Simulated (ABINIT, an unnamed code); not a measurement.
# A GW run on Sr2GaSbO6 (Fm-3m) in ABINIT, with inputs changed

A base run on Sr2GaSbO6 (Fm-3m), then changed inputs.

Method: LDA and many-body steps on it, plane waves, in ABINIT 10.8.3.

### 1. Set-up

The structure is cubic, space group Fm-3m (No. 225). The conventional cell has a = 7.977 Å, b = 7.977 Å, c = 7.977 Å, α = 90.00°, β = 90.00°, γ = 90.00°. Nearest to Sr lie 12 O at 2.82 Å. Nearest to Ga lie 6 O at 2.00 Å. Sb has 6 O at 1.99 Å nearest. Nearest to O lie 1 Sb at 1.99 Å and 1 Ga at 2.00 Å and 4 Sr at 2.82 Å. Farther neighbours and most contacts between anions are not listed.

The cell and positions are those that the Materials Project relaxed with its own functionals (PBE, PBE+U or r2SCAN), kept fixed. Spin-orbit coupling is left out unless a step names it.

### 2. Screening, 2×2×2 mesh, 134 bands, screening to 114.3 eV

This step: ABINIT 10.8.3; RPA screening on LDA, plane waves, norm-conserving pseudopotentials.

The RPA dielectric matrix is built and inverted for each q.

File run.abi:

```
acell 3*1.0 Angstrom
rprim 
  -0.000000000000 3.988719000000 3.988719000000
  3.988719000000 0.000000000000 3.988719000000
  3.988719000000 3.988719000000 0.000000000000
ntypat 4
znucl 38 31 51 8
natom 10
typat 1 1 2 3 4 4 4 4 4 4
xred 
  0.250000000000 0.250000000000 0.250000000000
  0.750000000000 0.750000000000 0.750000000000
  0.000000000000 0.000000000000 0.000000000000
  0.500000000000 0.500000000000 0.500000000000
  0.749888000000 0.250112000000 0.749888000000
  0.250112000000 0.250112000000 0.749888000000
  0.749888000000 0.749888000000 0.250112000000
  0.749888000000 0.250112000000 0.250112000000
  0.250112000000 0.749888000000 0.250112000000
  0.250112000000 0.749888000000 0.749888000000
pp_dirpath "pseudos"
pseudos "Sr.upf, Ga.upf, Sb.upf, O.upf"
ecut 45
ngkpt 2 2 2
nshiftk 1
shiftk 0 0 0
kptopt 1
chksymbreak 0
istwfk *1
occopt 1
irdwfk 1
optdriver 3
nband 134
ecuteps 4.2
inclvkb 2
awtr 1
symchi 1
indata_prefix "in"
outdata_prefix "out"
tmpdata_prefix "tmp"
```

Run with:

```console
$ OMP_NUM_THREADS=1 mpirun -n 4 abinit run.abi > log
```

The log of the run:

```text
.Version 10.8.3 of ABINIT. v10.8.2 released Aug 2026.

 Symmetries : space group Fm -3 m (#225); Bravais cF (face-center cubic)
[... echo of the input left out ...]
== DATASET  1 ==================================================================
-   mpi_nproc: 4, omp_nthreads: 1 (-1 if OMP is not activated)

--- !DatasetInfo
iteration_state: {dtset: 1, }
dimensions: {natom: 10, nkpt: 3, mband: 134, nsppol: 1, nspinor: 1, nspden: 1, mpw: 12390, }
cutoff_energies: {ecut:  45.0, pawecutdg:  -1.0, }
electrons: {nelect:   1.00000000E+02, charge:   0.00000000E+00, occopt:   1.00000000E+00, tsmear:   1.00000000E-02, }

 SCREENING: Calculation of the susceptibility and dielectric matrices

 Based on a program developped by R.W. Godby, V. Olevano, G. Onida, and L. Reining.
 Incorporated in ABINIT by V. Olevano, G.-M. Rignanese, and M. Torrent.
.Using double precision arithmetic ; gwpc =  8

[... cell and pseudopotentials left out ...]
--------------------------------------------------------------------------------

 ==== K-mesh for the wavefunctions ====
 Number of points in the irreducible wedge :     3
[... list of points left out ...]
 Together with 48 symmetry operations and time-reversal symmetry
 yields     8 points in the full Brillouin Zone.

 ==== Q-mesh for the screening function ====
 Number of points in the irreducible wedge :     3
[... list of points left out ...]
 Together with 48 symmetry operations and time-reversal symmetry
 yields     8 points in the full Brillouin Zone.

 setmesh: FFT mesh size selected  =    45x   45x   45
          total number of points  =        91125

 vcoul_init : cutoff-mode = AUXILIARY_FUNCTION
 q-points for optical limit:   1
     1)      0.000010    0.000020    0.000030

- screening: taking advantage of time-reversal symmetry
- Maximum band index for partially occupied states nbvw = 50
- Remaining bands to be divided among processors   nbcw = 84
- Number of bands treated by each node ~21

 Number of electrons calculated from density =  100.0000; Expected =  100.0000
 average of density, n =  0.116754
 r_s =    1.2692
 omega_plasma =   32.9604 [eV]

 calculating chi0 at frequencies [eV] :
  1    0.000000E+00    0.000000E+00
  2    0.000000E+00    3.296037E+01

--------------------------------------------------------------------------------
  q-point number  1        q = ( 0.000000, 0.000000, 0.000000) [r.l.u.]
--------------------------------------------------------------------------------
[... chi0 elements left out ...]
 For q-point:  0.000010 0.000020 0.000030
  dielectric constant =   9.4045
  dielectric constant without local fields =  10.0331

  Average fulfillment of the sum rule on Im[epsilon] for q-point    1 :     35.64  [%]
[... wings left out ...]
  q-point number  2        q = ( 0.500000, 0.000000, 0.000000) [r.l.u.]
--------------------------------------------------------------------------------
[... chi0 elements left out ...]
  Average fulfillment of the sum rule on Im[epsilon] for q-point    2 :     41.30  [%]

 [... 1 further q-points ...]
```

It took 3.1 min on 4 MPI ranks of Arm Neoverse N1, shared host; peak memory 2.4 GiB.

Numbers from this step:

- ε∞ with local fields, on this mesh, along the program's q direction: 9.405
- the same without local fields: 10.03
- plasma frequency: 32.96 eV
- plane waves in the screening matrix: 339

Local fields lower ε∞ by 6 %. On a Γ-centred mesh this coarse the value itself is usually too large, while a short band sum pulls it down.

### 3. Base

The self-energy is evaluated for the states that the input lists, and the levels follow from it, in one-shot runs by the linearised quasiparticle equation.

This step: G0W0 on LDA, plane waves, norm-conserving pseudopotentials.

Changes to run.abi since step 2:

```diff
@@ -31,8 +31,15 @@
 irdwfk 1
-optdriver 3
+optdriver 4
 nband 134
+gwcalctyp 0
+ecutsigx 45
+symsigma 1
+nkptgw 1
+kptgw 
+  0.0000000000 0.0000000000 0.0000000000
+bdgw 
+  48 53
 ecuteps 4.2
-inclvkb 2
-awtr 1
-symchi 1
+irdscr 1
+ppmodel 1
 indata_prefix "in"
```

The log of the run:

```text
.Version 10.8.3 of ABINIT. v10.8.2 released Aug 2026.

 Symmetries : space group Fm -3 m (#225); Bravais cF (face-center cubic)
[... echo of the input left out ...]
== DATASET  1 ==================================================================
-   mpi_nproc: 4, omp_nthreads: 1 (-1 if OMP is not activated)

--- !DatasetInfo
iteration_state: {dtset: 1, }
dimensions: {natom: 10, nkpt: 3, mband: 134, nsppol: 1, nspinor: 1, nspden: 1, mpw: 12390, }
cutoff_energies: {ecut:  45.0, pawecutdg:  -1.0, }
electrons: {nelect:   1.00000000E+02, charge:   0.00000000E+00, occopt:   1.00000000E+00, tsmear:   1.00000000E-02, }

 SIGMA: Calculation of the GW corrections

 Based on a program developped by R.W. Godby, V. Olevano, G. Onida, and L. Reining.
 Incorporated in ABINIT by V. Olevano, G.-M. Rignanese, and M. Torrent.
.Using double precision arithmetic ; gwpc =  8

[... cell and pseudopotentials left out ...]
--------------------------------------------------------------------------------

 ==== K-mesh for the wavefunctions ====
 Number of points in the irreducible wedge :     3
[... list of points left out ...]
 Together with 48 symmetry operations and time-reversal symmetry
 yields     8 points in the full Brillouin Zone.

 ==== Q-mesh for screening function ====
 Number of points in the irreducible wedge :     3
[... list of points left out ...]
 Together with 48 symmetry operations and time-reversal symmetry
 yields     8 points in the full Brillouin Zone.

 vcoul_init : cutoff-mode = AUXILIARY_FUNCTION
 q-points for optical limit:   1
     1)      0.000010    0.000020    0.000030
 setmesh: FFT mesh size selected  =    72x   72x   72
          total number of points  =       373248

 Number of electrons calculated from density =  100.0000; Expected =  100.0000
 average of density, n =  0.116754
 r_s =    1.2692
 omega_plasma =   32.9604 [eV]

 === KS Band Gaps ===
  >>>> For spin  1
   Minimum direct gap =   0.5593 [eV], located at k-point      :   0.0000  0.0000  0.0000
   Fundamental gap    =   0.5593 [eV], Top of valence bands at :   0.0000  0.0000  0.0000
                                       Bottom of conduction at :   0.0000  0.0000  0.0000
 SIGMA fundamental parameters:
 PLASMON POLE MODEL  1
 number of plane-waves for SigmaX                12339
 number of plane-waves for SigmaC and W            339
 number of plane-waves for wavefunctions         12339
 number of bands                                   134
 number of independent spin polarizations            1
 number of spinorial components                      1
 number of k-points in IBZ                           3
 number of q-points in IBZ                           3
 number of symmetry operations                      48
 number of k-points in BZ                            8
 number of q-points in BZ                            8
 number of frequencies for dSigma/dE                 9
 frequency step for dSigma/dE [eV]                0.25
 number of omega for Sigma on real axis              0
 max omega for Sigma on real axis  [eV]           0.00
 zcut for avoiding poles [eV]                     0.10

 EPSILON^-1 parameters (SCR file):
 dimension of the eps^-1 matrix on file            339
 dimension of the eps^-1 matrix used               339
 number of plane-waves for wavefunctions         12339
 number of bands                                   134
 number of q-points in IBZ                           3
 number of frequencies                               2
 number of real frequencies                          1
 number of imag frequencies                          1

 matrix elements of self-energy operator (all in [eV])

 Perturbative Calculation

--- !SelfEnergy_ee
iteration_state: {dtset: 1, }
kpoint     : [   0.000,    0.000,    0.000, ]
spin       : 1
KS_gap     :    0.559
QP_gap     :    2.428
Delta_QP_KS:    1.869
data: !SigmaeeData |
     Band     E0 <VxcDFT>   SigX SigC(E0)      Z dSigC/dE  Sig(E)    E-E0       E
       48   6.461 -19.941 -25.149   5.328   0.783  -0.277 -19.847   0.094   6.554
       49   6.461 -19.941 -25.149   5.328   0.783  -0.277 -19.847   0.094   6.554
       50   6.461 -19.941 -25.149   5.328   0.783  -0.277 -19.847   0.094   6.554
       51   7.020 -17.718 -12.803  -2.557   0.832  -0.201 -15.755   1.963   8.982
       52  11.720 -10.800  -5.228  -3.570   0.859  -0.164  -9.081   1.719  13.440
       53  11.720 -10.800  -5.228  -3.570   0.859  -0.164  -9.081   1.719  13.440

== END DATASET(S) ==============================================================
================================================================================

 -outvars: echo values of variables after computation  --------
           etotal      0.0000000000E+00
            nband         134
             nkpt           3
          spgroup         225
 [... the other variables as echoed above ...]

 Calculation completed.
```

It took 25 s on 4 MPI ranks; peak memory 2.2 GiB; 95 s of CPU time.

Numbers from this step:

```
G0W0 gap on the points computed              : 2.428 eV
starting gap on the mesh                     : 0.5595 eV
k of the valence top                         : 0, 0, 0
k of the conduction bottom                   : 0, 0, 0
Z at the valence top                         : 0.783
Z at the conduction bottom                   : 0.832
least direct G0W0 gap on the computed points : 2.428 eV
```

The gap on the mesh goes from 0.56 eV to 2.43 eV, a correction of +1.87 eV.

### 4. Exchange cutoff

Changes to run.abi since step 3:

```diff
@@ -34,3 +34,3 @@
 gwcalctyp 0
-ecutsigx 45
+ecutsigx 13.5
 symsigma 1
```

The log of the run:

```text
.Version 10.8.3 of ABINIT. v10.8.2 released Aug 2026.

 Symmetries : space group Fm -3 m (#225); Bravais cF (face-center cubic)
[... echo of the input left out ...]
== DATASET  1 ==================================================================
-   mpi_nproc: 4, omp_nthreads: 1 (-1 if OMP is not activated)

--- !DatasetInfo
iteration_state: {dtset: 1, }
dimensions: {natom: 10, nkpt: 3, mband: 134, nsppol: 1, nspinor: 1, nspden: 1, mpw: 12390, }
cutoff_energies: {ecut:  45.0, pawecutdg:  -1.0, }
electrons: {nelect:   1.00000000E+02, charge:   0.00000000E+00, occopt:   1.00000000E+00, tsmear:   1.00000000E-02, }

 SIGMA: Calculation of the GW corrections

 Based on a program developped by R.W. Godby, V. Olevano, G. Onida, and L. Reining.
 Incorporated in ABINIT by V. Olevano, G.-M. Rignanese, and M. Torrent.
.Using double precision arithmetic ; gwpc =  8

[... cell and pseudopotentials left out ...]
--------------------------------------------------------------------------------

 ==== K-mesh for the wavefunctions ====
 Number of points in the irreducible wedge :     3
[... list of points left out ...]
 Together with 48 symmetry operations and time-reversal symmetry
 yields     8 points in the full Brillouin Zone.

 ==== Q-mesh for screening function ====
 Number of points in the irreducible wedge :     3
[... list of points left out ...]
 Together with 48 symmetry operations and time-reversal symmetry
 yields     8 points in the full Brillouin Zone.

 vcoul_init : cutoff-mode = AUXILIARY_FUNCTION
 q-points for optical limit:   1
     1)      0.000010    0.000020    0.000030
 setmesh: FFT mesh size selected  =    50x   50x   50
          total number of points  =       125000

 Number of electrons calculated from density =  100.0000; Expected =  100.0000
[...]
number of k-points in BZ                            8
 number of q-points in BZ                            8
 number of frequencies for dSigma/dE                 9
 frequency step for dSigma/dE [eV]                0.25
 number of omega for Sigma on real axis              0
 max omega for Sigma on real axis  [eV]           0.00
 zcut for avoiding poles [eV]                     0.10

 EPSILON^-1 parameters (SCR file):
 dimension of the eps^-1 matrix on file            339
 dimension of the eps^-1 matrix used               339
 number of plane-waves for wavefunctions         12339
 number of bands                                   134
 number of q-points in IBZ                           3
 number of frequencies                               2
 number of real frequencies                          1
 number of imag frequencies                          1

 matrix elements of self-energy operator (all in [eV])

 Perturbative Calculation

--- !SelfEnergy_ee
iteration_state: {dtset: 1, }
kpoint     : [   0.000,    0.000,    0.000, ]
spin       : 1
KS_gap     :    0.559
QP_gap     :    2.691
Delta_QP_KS:    2.131
data: !SigmaeeData |
     Band     E0 <VxcDFT>   SigX SigC(E0)      Z dSigC/dE  Sig(E)    E-E0       E
       48   6.461 -19.941 -24.919   5.328   0.783  -0.277 -19.667   0.273   6.734
       49   6.461 -19.941 -24.919   5.328   0.783  -0.277 -19.667   0.273   6.734
       50   6.461 -19.941 -24.919   5.328   0.783  -0.277 -19.667   0.273   6.734
       51   7.020 -17.718 -12.271  -2.557   0.832  -0.201 -15.313   2.405   9.425
       52  11.720 -10.800  -5.224  -3.570   0.859  -0.164  -9.077   1.723  13.443
       53  11.720 -10.800  -5.224  -3.570   0.859  -0.164  -9.077   1.723  13.443

== END DATASET(S) ==============================================================
================================================================================

 -outvars: echo values of variables after computation  --------
           etotal      0.0000000000E+00
            nband         134
             nkpt           3
          spgroup         225
 [... the other variables as echoed above ...]

 Calculation completed.
```

Wall time 23 s (4 MPI ranks); peak memory 1.6 GiB.

This step gave:

```yaml
g0w0_gap_on_the_points_computed: 2.691 eV
starting_gap_on_the_mesh: 0.5595 eV
k_of_the_valence_top: 0, 0, 0
k_of_the_conduction_bottom: 0, 0, 0
z_at_the_valence_top: 0.783
z_at_the_conduction_bottom: 0.832
least_direct_g0w0_gap_on_the_computed_points: 2.691 eV
```

### 5. Contour deformation on a plasmon-pole file

Changes to run.abi since step 4:

```diff
@@ -33,4 +33,4 @@
 nband 134
-gwcalctyp 0
-ecutsigx 13.5
+gwcalctyp 2
+ecutsigx 45
 symsigma 1
@@ -43,3 +43,2 @@
 irdscr 1
-ppmodel 1
 indata_prefix "in"
```

The log of the run:

```text
.Version 10.8.3 of ABINIT. v10.8.2 released Aug 2026.

 Symmetries : space group Fm -3 m (#225); Bravais cF (face-center cubic)
================================================================================
 Values of the parameters that define the memory need of the present run
     intxc =       0    ionmov =       0      iscf =       7    lmnmax =       6
     lnmax =       6     mgfft =      72  mpssoang =       3    mqgrid =    3001
     natom =      10  nloc_mem =       1    nspden =       1   nspinor =       1
    nsppol =       1      nsym =      48    n1xccc =    2501    ntypat =       4
    occopt =       1   xclevel =       1
-    mband =         134        mffmem =           1         mkmem =           1
       mpw =       12390          nfft =      373248          nkpt =           3
================================================================================
  Rough estimation (10% accuracy) of disk space for files :
================================================================================

--------------------------------------------------------------------------------
------------- Echo of variables that govern the present computation ------------
--------------------------------------------------------------------------------
 -outvars: echo values of preprocessed input variables --------
            acell      1.8897261259E+00  1.8897261259E+00  1.8897261259E+00 Bohr

             bdgw          48      53
      chksymbreak           0
             ecut      4.50000000E+01 Hartree
          ecuteps      4.20000000E+00 Hartree
         ecutsigx      4.50000000E+01 Hartree
          ecutwfn      4.50000000E+01 Hartree
-          fftalg         312
        gwcalctyp           2
           irdscr           1
           irdwfk           1

[...]
setmesh: FFT mesh size selected  =    72x   72x   72
          total number of points  =       373248

 Number of electrons calculated from density =  100.0000; Expected =  100.0000
 average of density, n =  0.116754
 r_s =    1.2692
 omega_plasma =   32.9604 [eV]

 === KS Band Gaps ===
  >>>> For spin  1
   Minimum direct gap =   0.5593 [eV], located at k-point      :   0.0000  0.0000  0.0000
   Fundamental gap    =   0.5593 [eV], Top of valence bands at :   0.0000  0.0000  0.0000
                                       Bottom of conduction at :   0.0000  0.0000  0.0000
 SIGMA fundamental parameters:
 CONTOUR DEFORMATION
 number of plane-waves for SigmaX                12339
 number of plane-waves for SigmaC and W            339
 number of plane-waves for wavefunctions         12339
 number of bands                                   134
 number of independent spin polarizations            1
 number of spinorial components                      1
 number of k-points in IBZ                           3
 number of q-points in IBZ                           3
 number of symmetry operations                      48
 number of k-points in BZ                            8
 number of q-points in BZ                            8
 number of frequencies for dSigma/dE                 9
 frequency step for dSigma/dE [eV]                0.25
 number of omega for Sigma on real axis              0
 max omega for Sigma on real axis  [eV]           0.00
 zcut for avoiding poles [eV]                     0.10

 EPSILON^-1 parameters (SCR file):
 dimension of the eps^-1 matrix on file            339
 dimension of the eps^-1 matrix used               339
 number of plane-waves for wavefunctions         12339
 number of bands                                   134
 number of q-points in IBZ                           3
 number of frequencies                               2
 number of real frequencies                          1
 number of imag frequencies                          1

 matrix elements of self-energy operator (all in [eV])

 Perturbative Calculation

--- !ERROR
message: |
    Fatal error

--- !ERROR
message: |
    Fatal error

--- from the log ---
Fatal error
```

It took 15 s on 4 MPI ranks; peak memory 2.1 GiB.

The run stopped with an error after 15 s.

The fault put into this input: contour deformation on a plasmon-pole file.

### 6. The runs together

Times are wall times on 4 MPI ranks of Arm Neoverse N1, shared host, good to a factor of about two. A run's time includes the screening step that it read.

| run | mesh | bands | screening cutoff (eV) | DFT gap (eV) | gap on the mesh (eV) | direct (eV) | ε∞ used | time |
| --- | --- | --- | --- | --- | --- | --- | --- | --- |
| base | 2×2×2 | 134 | 114.3 | 0.559 | 2.428 | 2.428 | 9.40 | 3.5 min |
| exchange cutoff | 2×2×2 | 134 | 114.3 | 0.559 | 2.691 | 2.691 | 9.40 | 3.5 min |

### 7. Outcome

| Quantity | Value |
| --- | --- |
| base | 2.428 eV |
| exchange cutoff | 2.691 eV |
| known limits | not at the basis limit; no spin-orbit coupling; coarse k mesh |

In words: Exchange cutoff: +0.263 eV against base (keys changed: ecutsigx). Bands and cutoff are finite, so the gap is not at the basis limit. The miss can reach some tenths of an eV and take either sign; the mesh is an error of its own. In the G0W0 runs levels were corrected at 1 k point alone, so a gap called «on the mesh» is the least over those, and an edge elsewhere would be missed. The 2×2×2 mesh is coarse for this cell, which bears on the long-range parts of exchange and screening. The many-body steps are scalar-relativistic: spin-orbit coupling is not in them.

[Paths, hosts, dates, memory and timing lines, banners, echoed tables and standing remarks are left out of the program output.]

[Logs are printed without paths, hosts, clocks, repeated set-up lines and the standing remarks that a program may print on its own settings, such as how far it seeks lower states.]

[Runs of the session that timed out or met a known fault of the program may be left out.]

[Hosts, paths, dates, database ids (printed as entryN), source tags and the programs' standing remarks are cut or masked in the printed files.]

[G0W0 gaps are taken among the corrected bands and points alone; a level outside them can change the order at an edge.]

[Where the unnamed code stands beside ABINIT at settings called matched, ABINIT's density can come from a denser mesh and the files from another edition; pairs whose starting gaps differed by over 0.03 eV were left out, so agreement reads better than it is.]
